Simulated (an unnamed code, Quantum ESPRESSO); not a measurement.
# KF (Pm-3m): potentials for phonons, part 2 of 3

Wanted: the same phonon run on KF (Pm-3m) at several levels.

Quantum ESPRESSO 7.5; DFT LDA, scalar-relativistic, plane waves, JTH PAW pseudopotentials.

So far. Step 2 (A first look): A gap of 5.9 eV opens on this mesh, so the crystal is taken as an insulator; the start stands at -5.8 GPa. Step 4 (Self-consistent run for the response): The cell stands at 0.18 GPa, close enough for phonons. The relaxed cell has a = 3.081 Å (conventional setting).

## 5. Zone-centre response

At q = 0 one unit cell holds all displacements; symmetry groups them into irreducible representations that are solved one by one. The response to a field gives ε∞ and the Born charges, which polar modes need.

File ph.in:

```
phonons
&inputph
   prefix = 'x'
   outdir = './tmp'
   fildyn = 'g.dyn'
   tr2_ph = 1.0d-18
   epsil = .true.
/
0.000000000 0.000000000 0.000000000
```

On the command line:

```console
> OMP_NUM_THREADS=1 mpirun -n 2 ph.x -nk 2 -in ph.in > ph.out
```

Log:

```text
[banners, grids, parts of the stress and lines that vanish by symmetry left out]
[banner, memory and clock lines left out]
Program PHONON v.7.5

     ./tmp/x.save/

     file K.upf: wavefunction(s)  3S 4S 3P 4P 0D renormalized
     file F.upf: wavefunction(s)  0S 2P 0P renormalized

     IMPORTANT: XC functional enforced from input :
     Exchange-correlation= PW
                           (   1   4   0   0   0   0   0)
     Any further DFT definition will be discarded
     Please, verify this is what you really want

     G-vector sticks info

     Reading collected, re-writing distributed wavefunctions in ./tmp/

     Number and degeneracy of irreps per q-point
       N         xq(1)         xq(2)         xq(3)   N irreps
       1   0.000000000   0.000000000   0.000000000       2
        3   3

     Calculation of q =    0.0000000   0.0000000   0.0000000

     phonons

     bravais-lattice index     =            0
     lattice parameter (alat)  =       5.8229  a.u.
     unit-cell volume          =     197.4363 (a.u.)^3
     number of atoms/cell      =            2
     number of atomic types    =            2
     kinetic-energy cut-off    =      50.0000  Ry
     charge density cut-off    =     250.0000  Ry
     convergence threshold     =      1.0E-18
     beta                      =       0.7000
     number of iterations used =            4
     Exchange-correlation= PW
                           (   1   4   0   0   0   0   0)

     celldm(1)=    5.82294  celldm(2)=    0.00000  celldm(3)=    0.00000
     celldm(4)=    0.00000  celldm(5)=    0.00000  celldm(6)=    0.00000

     crystal axes: (cart. coord. in units of alat)
               a(1) = (  1.0000  0.0000  0.0000 )
               a(2) = (  0.0000  1.0000  0.0000 )
               a(3) = (  0.0000  0.0000  1.0000 )

     reciprocal axes: (cart. coord. in units 2 pi/alat)
               b(1) = (  1.0000  0.0000  0.0000 )
               b(2) = (  0.0000  1.0000  0.0000 )
               b(3) = (  0.0000  0.0000  1.0000 )

     Atoms inside the unit cell:

     Cartesian axes

     site n.  atom      mass           positions (alat units)
        1  K      39.0983   tau(    1) = (    0.00000    0.00000    0.00000  )
        2  F      18.9984   tau(    2) = (    0.50000    0.50000    0.50000  )

     Computing dynamical matrix for
                    q = (   0.0000000   0.0000000   0.0000000 )

     49 Sym.Ops. (with q -> -q+G )

     G cutoff =  214.7162  (  13205 G-vectors)     FFT grid: ( 30, 30, 30)
     G cutoff =  171.7730  (   9435 G-vectors)  smooth grid: ( 27, 27, 27)
     number of k points=    35
                       cart. coord. in units 2pi/alat
        k(    1) = (   0.0000000   0.0000000   0.0000000), wk =   0.0039062
        k(    2) = (   0.0000000   0.0000000   0.1250000), wk =   0.0234375
        k(    3) = (   0.0000000   0.0000000   0.2500000), wk =   0.0234375
        [... further k-points left out ...]

     PseudoPot. # 1 for K  read from file:
     ./pseudo/K.upf
     Pseudo is Projector augmented-wave + core cor, Zval =  9.0
     Shape of augmentation charge: SINC**2
     Using radial grid of 1013 points,  5 beta functions with:
                l(1) =   0
                l(2) =   0
                l(3) =   1
                l(4) =   1
                l(5) =   2
     Q(r) pseudized with 0 coefficients

     PseudoPot. # 2 for F  read from file:
     ./pseudo/F.upf
     Pseudo is Projector augmented-wave + core cor, Zval =  7.0
     Shape of augmentation charge: SINC**2
     Using radial grid of  953 points,  4 beta functions with:
                l(1) =   0
                l(2) =   0
                l(3) =   1
                l(4) =   1
     Q(r) pseudized with 0 coefficients

     Mode symmetry, O_h (m-3m)  point group:

     Electric field:
     Dielectric constant
     Born effective charges as d Force / d E

     Atomic displacements:
     There are    2 irreducible representations

     Representation     1      3 modes -  To be done

     Representation     2      3 modes -  To be done

     Alpha used in Ewald sum =   2.5000

     Electric Fields Calculation

      thresh= 1.000E-02 alpha_mix =  0.700 |ddv_scf|^2 =  7.181E-08

      thresh= 2.680E-05 alpha_mix =  0.700 |ddv_scf|^2 =  1.150E-08

      thresh= 1.072E-05 alpha_mix =  0.700 |ddv_scf|^2 =  1.027E-10

      thresh= 1.014E-06 alpha_mix =  0.700 |ddv_scf|^2 =  2.959E-12

      thresh= 1.720E-07 alpha_mix =  0.700 |ddv_scf|^2 =  1.570E-14

      thresh= 1.253E-08 alpha_mix =  0.700 |ddv_scf|^2 =  4.140E-17

      thresh= 6.435E-10 alpha_mix =  0.700 |ddv_scf|^2 =  2.948E-18

      thresh= 1.717E-10 alpha_mix =  0.700 |ddv_scf|^2 =  1.711E-19

     End of electric fields calculation

          Dielectric constant in cartesian axis

          (       2.309447485       0.000000000       0.000000000 )
          (       0.000000000       2.309447485       0.000000000 )
          (       0.000000000       0.000000000       2.309447485 )

          Effective charges (d Force / dE) in cartesian axis without acoustic sum rule applied (asr)

           atom    1  K     Mean Z*:        1.19145
      Ex  (        1.19145        0.00000        0.00000 )
      Ey  (        0.00000        1.19145        0.00000 )
      Ez  (        0.00000        0.00000        1.19145 )
           atom    2  F     Mean Z*:       -1.19259
      Ex  (       -1.19259        0.00000        0.00000 )
      Ey  (        0.00000       -1.19259        0.00000 )
      Ez  (        0.00000        0.00000       -1.19259 )

          Effective charges Sum: Mean:       -0.00114
             -0.00114        0.00000        0.00000
              0.00000       -0.00114        0.00000
              0.00000        0.00000       -0.00114

          Effective charges (d Force / dE) in cartesian axis with asr applied:
           atom    1  K     Mean Z*:        1.19202
      E*x (        1.19202        0.00000        0.00000 )
      E*y (        0.00000        1.19202        0.00000 )
      E*z (        0.00000        0.00000        1.19202 )
           atom    2  F     Mean Z*:       -1.19202
      E*x (       -1.19202        0.00000        0.00000 )
      E*y (        0.00000       -1.19202        0.00000 )
      E*z (        0.00000        0.00000       -1.19202 )

     Representation #   1 modes #   1   2   3

     Self-consistent Calculation

      thresh= 1.000E-02 alpha_mix =  0.700 |ddv_scf|^2 =  2.606E-06

      thresh= 1.614E-04 alpha_mix =  0.700 |ddv_scf|^2 =  2.041E-08

      thresh= 1.428E-05 alpha_mix =  0.700 |ddv_scf|^2 =  1.834E-09

      thresh= 4.282E-06 alpha_mix =  0.700 |ddv_scf|^2 =  5.793E-12

      thresh= 2.407E-07 alpha_mix =  0.700 |ddv_scf|^2 =  3.067E-14

      thresh= 1.751E-08 alpha_mix =  0.700 |ddv_scf|^2 =  7.135E-17

[...]
End of self-consistent calculation

     Convergence has been achieved

     Representation #   2 modes #   4   5   6

     Self-consistent Calculation

[...]
thresh= 1.596E-04 alpha_mix =  0.700 |ddv_scf|^2 =  2.613E-07

      thresh= 5.112E-05 alpha_mix =  0.700 |ddv_scf|^2 =  7.102E-10

      thresh= 2.665E-06 alpha_mix =  0.700 |ddv_scf|^2 =  1.537E-11

      thresh= 3.920E-07 alpha_mix =  0.700 |ddv_scf|^2 =  7.484E-13

      thresh= 8.651E-08 alpha_mix =  0.700 |ddv_scf|^2 =  2.750E-16

      thresh= 1.658E-09 alpha_mix =  0.700 |ddv_scf|^2 =  1.945E-17

      thresh= 4.410E-10 alpha_mix =  0.700 |ddv_scf|^2 =  3.566E-20

     End of self-consistent calculation

     Convergence has been achieved

     Number of q in the star =    1
     List of q in the star:
          1   0.000000000   0.000000000   0.000000000

          Dielectric constant in cartesian axis

          (       2.309447485       0.000000000       0.000000000 )
          (       0.000000000       2.309447485       0.000000000 )
          (       0.000000000       0.000000000       2.309447485 )

          Effective charges (d Force / dE) in cartesian axis without acoustic sum rule applied (asr)

           atom    1  K     Mean Z*:        1.19145
      Ex  (        1.19145        0.00000        0.00000 )
      Ey  (        0.00000        1.19145        0.00000 )
      Ez  (        0.00000        0.00000        1.19145 )
           atom    2  F     Mean Z*:       -1.19259
      Ex  (       -1.19259        0.00000        0.00000 )
      Ey  (        0.00000       -1.19259        0.00000 )
      Ez  (        0.00000        0.00000       -1.19259 )

          Effective charges Sum: Mean:       -0.00114
             -0.00114        0.00000        0.00000
              0.00000       -0.00114        0.00000
              0.00000        0.00000       -0.00114

          Effective charges (d Force / dE) in cartesian axis with asr applied:
           atom    1  K     Mean Z*:        1.19202
      E*x (        1.19202        0.00000        0.00000 )
      E*y (        0.00000        1.19202        0.00000 )
      E*z (        0.00000        0.00000        1.19202 )
           atom    2  F     Mean Z*:       -1.19202
      E*x (       -1.19202        0.00000        0.00000 )
      E*y (        0.00000       -1.19202        0.00000 )
      E*z (        0.00000        0.00000       -1.19202 )

     Diagonalizing the dynamical matrix

     q = (    0.000000000   0.000000000   0.000000000 )

 **************************************************************************
     freq (    1) =       0.110015 [THz] =       3.669690 [cm-1]
     freq (    2) =       0.110015 [THz] =       3.669690 [cm-1]
     freq (    3) =       0.110015 [THz] =       3.669690 [cm-1]
     freq (    4) =       5.617133 [THz] =     187.367392 [cm-1]
     freq (    5) =       5.617133 [THz] =     187.367392 [cm-1]
     freq (    6) =       5.617133 [THz] =     187.367392 [cm-1]
 **************************************************************************

     Mode symmetry, O_h (m-3m)  point group:

     freq (   1-   3) =          3.7  [cm-1]   --> T_1u G_15  G_4- I
     freq (   4-   6) =        187.4  [cm-1]   --> T_1u G_15  G_4- I
```

Read from the output:

```yaml
miss_of_the_charge_sum_rule: 0.001140 e
largest_acoustic_frequency_at_the_zone_centre_before_the_sum_rule: 3.67 cm⁻¹
highest_optical_zone_centre_mode_no_lo_to_term: 187.4 cm⁻¹
lowest_optical_zone_centre_mode: 187.4 cm⁻¹
mean_high_frequency_dielectric_constant: 2.309
largest_born_charge_in_size_third_of_the_trace: 1.193 e
```

Optical modes; normalised displacements of the dynamical-matrix file. The modes at Γ (shares of kinetic energy by element, %):

| mode | frequency (cm⁻¹) | symmetry | K % | F % |
| --- | --- | --- | --- | --- |
| 1 | 187.4 | T1u | 33 | 67 |
| 2 | 187.4 | T1u | 33 | 67 |
| 3 | 187.4 | T1u | 33 | 67 |

Displacements in mode 3 (187.4 cm⁻¹), the largest set to 1:
```
K1   0.00  0.00 -0.49
F2   0.00  0.00  1.00
```

Born charge (rows field, columns displacement), before the sum rule (e), principal values of the symmetric part by kind of site:

| atom | atoms with these values | low | middle | high | mean |
| --- | --- | --- | --- | --- | --- |
| K1 | 1 | 1.19 | 1.19 | 1.19 | 1.19 |
| F2 | 1 | -1.19 | -1.19 | -1.19 | -1.19 |

In full for K1:

```
1.19 0.00 0.00
0.00 1.19 0.00
0.00 0.00 1.19
```

High-frequency dielectric tensor:

```
2.31 0.00 0.00
0.00 2.31 0.00
0.00 0.00 2.31
```

The acoustic modes at Γ come out as far as 3.7 cm⁻¹ from zero, where they should vanish, a small numerical error; the Born charges miss their sum rule by 0.0011 e, which is good.

## 6. Zone-centre analysis

A rigid shift of the crystal must cost nothing, but grids and finite bases break this; the acoustic sum rule is imposed before the matrix is diagonalised again. With Born charges the intensities follow, and the static dielectric tensor.

File dynmat.in:

```
&input
   fildyn = 'g.dyn'
   asr = 'simple'
   lperm = .true.
/
```

On the command line:

```console
> dynmat.x -in dynmat.in > dynmat.out
```

Log:

```text
[banner, memory and clock lines left out]
Program DYNMAT v.7.5

     Reading Dynamical Matrix from file g.dyn
     ...Force constants read
     ...epsilon and Z* read
     A direction for q was not specified:TO-LO splitting will be absent

     Polarizability (A^3 units)
     multiply by 0.696145 for Clausius-Mossotti correction
         3.048657    0.000000    0.000000
         0.000000    3.048657    0.000000
         0.000000    0.000000    3.048657

     IR activities are in (D/A)^2/amu units

# mode   [cm-1]    [THz]      IR
    1     -0.00   -0.0000    0.0000
    2     -0.00   -0.0000    0.0000
    3      0.00    0.0000    0.0000
    4    187.30    5.6150    2.5640
    5    187.30    5.6150    2.5640
    6    187.30    5.6150    2.5640

Electronic dielectric permittivity tensor (relative, adimensional)
         2.309447    0.000000    0.000000
         0.000000    2.309447    0.000000
         0.000000    0.000000    2.309447

 ... with zone-center polar mode contributions
         7.637546    0.000000    0.000000
         0.000000    7.637546    0.000000
         0.000000    0.000000    7.637546
```

Numbers from this step:

| Quantity | Value |
| --- | --- |
| highest optical zone-centre mode (no LO-TO term) | 187.3 cm⁻¹ |
| lowest optical zone-centre mode | 187.3 cm⁻¹ |
| mean static dielectric constant | 7.638 |

Zone-centre frequencies as printed; negative means imaginary. Modes:

| mode | frequency (cm⁻¹) |
| --- | --- |
| 1 | 0 |
| 2 | 0 |
| 3 | 0 |
| 4 | 187.3 |
| 5 | 187.3 |
| 6 | 187.3 |

Degenerate modes summed, no LO-TO term. Lines of the infrared spectrum (strongest = 100):

| position (cm⁻¹) | lines merged | label | IR intensity, relative |
| --- | --- | --- | --- |
| 187 | 3 | T1u | 100 |

Static dielectric tensor (ions relaxed, fixed cell):

```
7.64 0.00 0.00
0.00 7.64 0.00
0.00 0.00 7.64
```

The rule moves no optical mode by more than 0.1 cm⁻¹.

## 7. The LO-TO splitting (1 0 0)

A longitudinal polar mode sets up a macroscopic field that stiffens it; the term hangs on the direction from which q goes to zero.

File dynmat.in:

```
&input
   fildyn = 'g.dyn'
   asr = 'simple'
   q(1) = 1.0
   q(2) = 0.0
   q(3) = 0.0
/
```

On the command line:

```console
> dynmat.x -in dynmat.in > dynmat.out
```

Log:

```text
[banner, memory and clock lines left out]
Program DYNMAT v.7.5

     Reading Dynamical Matrix from file g.dyn
     ...Force constants read
     ...epsilon and Z* read

     Polarizability (A^3 units)
     multiply by 0.696145 for Clausius-Mossotti correction
         3.048657    0.000000    0.000000
         0.000000    3.048657    0.000000
         0.000000    0.000000    3.048657

     IR activities are in (D/A)^2/amu units

# mode   [cm-1]    [THz]      IR
    1     -0.00   -0.0000    0.0000
    2      0.00    0.0000    0.0000
    3      0.00    0.0000    0.0000
    4    187.30    5.6150    2.5640
    5    187.30    5.6150    2.5640
    6    340.61   10.2112    2.5640
```

Numbers from this step:

* highest mode moved by the LO-TO term: 340.6 cm⁻¹

Zone-centre frequencies as printed; negative means imaginary. Modes:

| mode | frequency (cm⁻¹) |
| --- | --- |
| 1 | 0 |
| 2 | 0 |
| 3 | 0 |
| 4 | 187.3 |
| 5 | 187.3 |
| 6 | 340.6 |

The field moves one mode, from 187 to 341 cm⁻¹; the others stay.

## 8. Relaxing the cell and atoms, LDA, GBRV ultrasoft

Each level has its own equilibrium cell, and frequencies belong to that cell.

The potential files change with the level, under the same file names as before.

This step: DFT LDA, scalar-relativistic, plane waves, GBRV ultrasoft pseudopotentials (Quantum ESPRESSO 7.5).

File relax.in:

```
&control
   calculation = 'vc-relax'
   prefix = 'x'
   outdir = './tmp'
   pseudo_dir = './pseudo'
   tprnfor = .true.
   tstress = .true.
   forc_conv_thr = 2.0d-05
   etot_conv_thr = 1.0d-07
   nstep = 40
/
&system
   ibrav = 0
   nat = 2
   ntyp = 2
   ecutwfc = 45.0
   ecutrho = 270.0
   occupations = 'fixed'
   nbnd = 10
/
&electrons
   conv_thr = 1.0d-11
   mixing_beta = 0.7
   electron_maxstep = 100
/
&ions
/
&cell
   press_conv_thr = 0.1
/
ATOMIC_SPECIES
 K      39.0983  K.upf
 F      18.9984  F.upf
CELL_PARAMETERS angstrom
     3.081367047    0.000000000    0.000000000
     0.000000000    3.081367047    0.000000000
     0.000000000    0.000000000    3.081367047
ATOMIC_POSITIONS crystal
 K      0.000000000   0.000000000   0.000000000
 F      0.500000000   0.500000000   0.500000000
K_POINTS automatic
 6 6 6 0 0 0
```

On the command line:

```console
> OMP_NUM_THREADS=1 mpirun -n 2 pw.x -nk 2 -in relax.in > relax.out
```

Log:

```text
[banners, grids, parts of the stress and lines that vanish by symmetry left out]
[banner, memory and clock lines left out]
Program PWSCF v.7.5

[...]
kinetic-energy cutoff     =      45.0000  Ry
     charge density cutoff     =     270.0000  Ry
     scf convergence threshold =      1.0E-11
[...]
energy convergence thresh.=      1.0E-07
     force convergence thresh. =      2.0E-05
     press convergence thresh. =      1.0E-01
     Exchange-correlation=  SLA  PZ   NOGX NOGC
                           (   1   1   0   0   0   0   0)
[...]
48 Sym. Ops., with inversion, found
[...]
number of k points=    20
[...]
End of self-consistent calculation
[...]
highest occupied, lowest unoccupied level (ev):     3.7259   10.9442
!    total energy              =    -105.76281783 Ry
[...]
convergence has been achieved in  13 iterations
[...]
48 Sym. Ops., with inversion, found
[...]
number of k points=    20
[...]
c_bands:  1 eigenvalues not converged
     c_bands:  2 eigenvalues not converged
     c_bands:  2 eigenvalues not converged
     c_bands:  1 eigenvalues not converged
     c_bands:  2 eigenvalues not converged
     c_bands:  2 eigenvalues not converged
     c_bands:  1 eigenvalues not converged
     c_bands:  2 eigenvalues not converged
[...]
End of self-consistent calculation
[...]
highest occupied, lowest unoccupied level (ev):     3.7725   11.0310
!    total energy              =    -105.76280859 Ry
[...]
convergence has been achieved in  26 iterations
[...]
atom    1 type  1   force =     0.00000000    0.00000000    0.00000000
     atom    2 type  2   force =     0.00000000    0.00000000    0.00000000
     Total force =     0.000000     Total SCF correction =     0.000000
[...]
total   stress  (Ry/bohr**3)                   (kbar)     P=       -0.13
[...]
XML data file, charge density, pseudopotentials, collected wavefunctions
```

Relaxation path:

| step | energy less that of the first step (eV) | largest force (eV/Å) | pressure (GPa) | volume (Å³) |
| --- | --- | --- | --- | --- |
| 1 | 0.0000 | 0.0000 | -0.27 | 29.26 |
| 2 | -0.0001 | 0.0000 | -0.19 | 29.22 |
| 3 | -0.0001 | 0.0000 | -0.07 | 29.16 |
| 4 | -0.0001 | 0.0000 | 0.00 | 29.12 |
| 5 | -0.0001 | 0.0000 | 0.00 | 29.12 |
| 6 | 0.0001 | 0.0000 | -0.01 | 29.12 |

| conventional cell, symmetrised | before | after | change |
| --- | --- | --- | --- |
| a (Å) | 3.081 | 3.077 | -0.2 % |
| b (Å) | 3.081 | 3.077 | -0.2 % |
| c (Å) | 3.081 | 3.077 | -0.2 % |
| volume (Å³/atom) | 14.63 | 14.56 | -0.5 % |

The relaxed structure:

```cif
data_structure
_symmetry_space_group_name_H-M 'P 1'
_symmetry_Int_Tables_number 1
_cell_length_a 3.0766
_cell_length_b 3.0766
_cell_length_c 3.0766
_cell_angle_alpha 90.000
_cell_angle_beta 90.000
_cell_angle_gamma 90.000
_cell_volume 29.12
loop_
_atom_site_label
_atom_site_type_symbol
_atom_site_fract_x
_atom_site_fract_y
_atom_site_fract_z
_atom_site_occupancy
K1 K 0.00000 0.00000 0.00000 1
F2 F 0.50000 0.50000 0.50000 1
```

Read from the output:

| Property | Result |
| --- | --- |
| volume per atom | 14.56 Å³ |
| pressure | -0.01300 GPa |
| gap on the k-mesh | 7.259 eV |

The volume changes by -0.5 % from the cell with which this run began.

## 9. Self-consistent run for the response, LDA, GBRV ultrasoft

File scf.in:

```
&control
   calculation = 'scf'
   prefix = 'x'
   outdir = './tmp'
   pseudo_dir = './pseudo'
   tprnfor = .true.
   tstress = .true.
/
&system
   ibrav = 0
   nat = 2
   ntyp = 2
   ecutwfc = 45.0
   ecutrho = 270.0
   occupations = 'fixed'
   nbnd = 10
/
&electrons
   conv_thr = 1.0d-12
   mixing_beta = 0.7
   electron_maxstep = 100
/
ATOMIC_SPECIES
 K      39.0983  K.upf
 F      18.9984  F.upf
CELL_PARAMETERS angstrom
     3.076566205    0.000000000    0.000000000
     0.000000000    3.076566205    0.000000000
     0.000000000    0.000000000    3.076566205
ATOMIC_POSITIONS crystal
 K      0.000000000   0.000000000   0.000000000
 F      0.500000000   0.500000000   0.500000000
K_POINTS automatic
 8 8 8 0 0 0
```

On the command line:

```console
> OMP_NUM_THREADS=1 mpirun -n 2 pw.x -nk 2 -in scf.in > scf.out
```

Log:

```text
[banners, grids, parts of the stress and lines that vanish by symmetry left out]
[banner, memory and clock lines left out]
Program PWSCF v.7.5

[...]
kinetic-energy cutoff     =      45.0000  Ry
     charge density cutoff     =     270.0000  Ry
     scf convergence threshold =      1.0E-12
[...]
Exchange-correlation=  SLA  PZ   NOGX NOGC
                           (   1   1   0   0   0   0   0)
[...]
48 Sym. Ops., with inversion, found
[...]
number of k points=    35
[...]
End of self-consistent calculation
[...]
highest occupied, lowest unoccupied level (ev):     3.7725   11.0310
!    total energy              =    -105.76279572 Ry
[...]
convergence has been achieved in  12 iterations
[...]
atom    1 type  1   force =     0.00000000    0.00000000    0.00000000
     atom    2 type  2   force =     0.00000000    0.00000000    0.00000000
     Total force =     0.000000     Total SCF correction =     0.000000
[...]
total   stress  (Ry/bohr**3)                   (kbar)     P=       -0.24
[...]
XML data file, charge density, pseudopotentials, collected wavefunctions
```

Read from the output:

| Item | Value |
| --- | --- |
| pressure | -0.02400 GPa |

(Part 2 of 3 ends here.)

[Host names and launcher messages were left out of these logs when they were recorded.]

[Logs are printed without paths, hosts, clocks, repeated set-up lines and the standing remarks that a program may print on its own settings, such as how far it seeks lower states.]

[Hosts, paths, dates, database ids (printed as entryN), source tags and the programs' standing remarks are cut or masked in the printed files.]
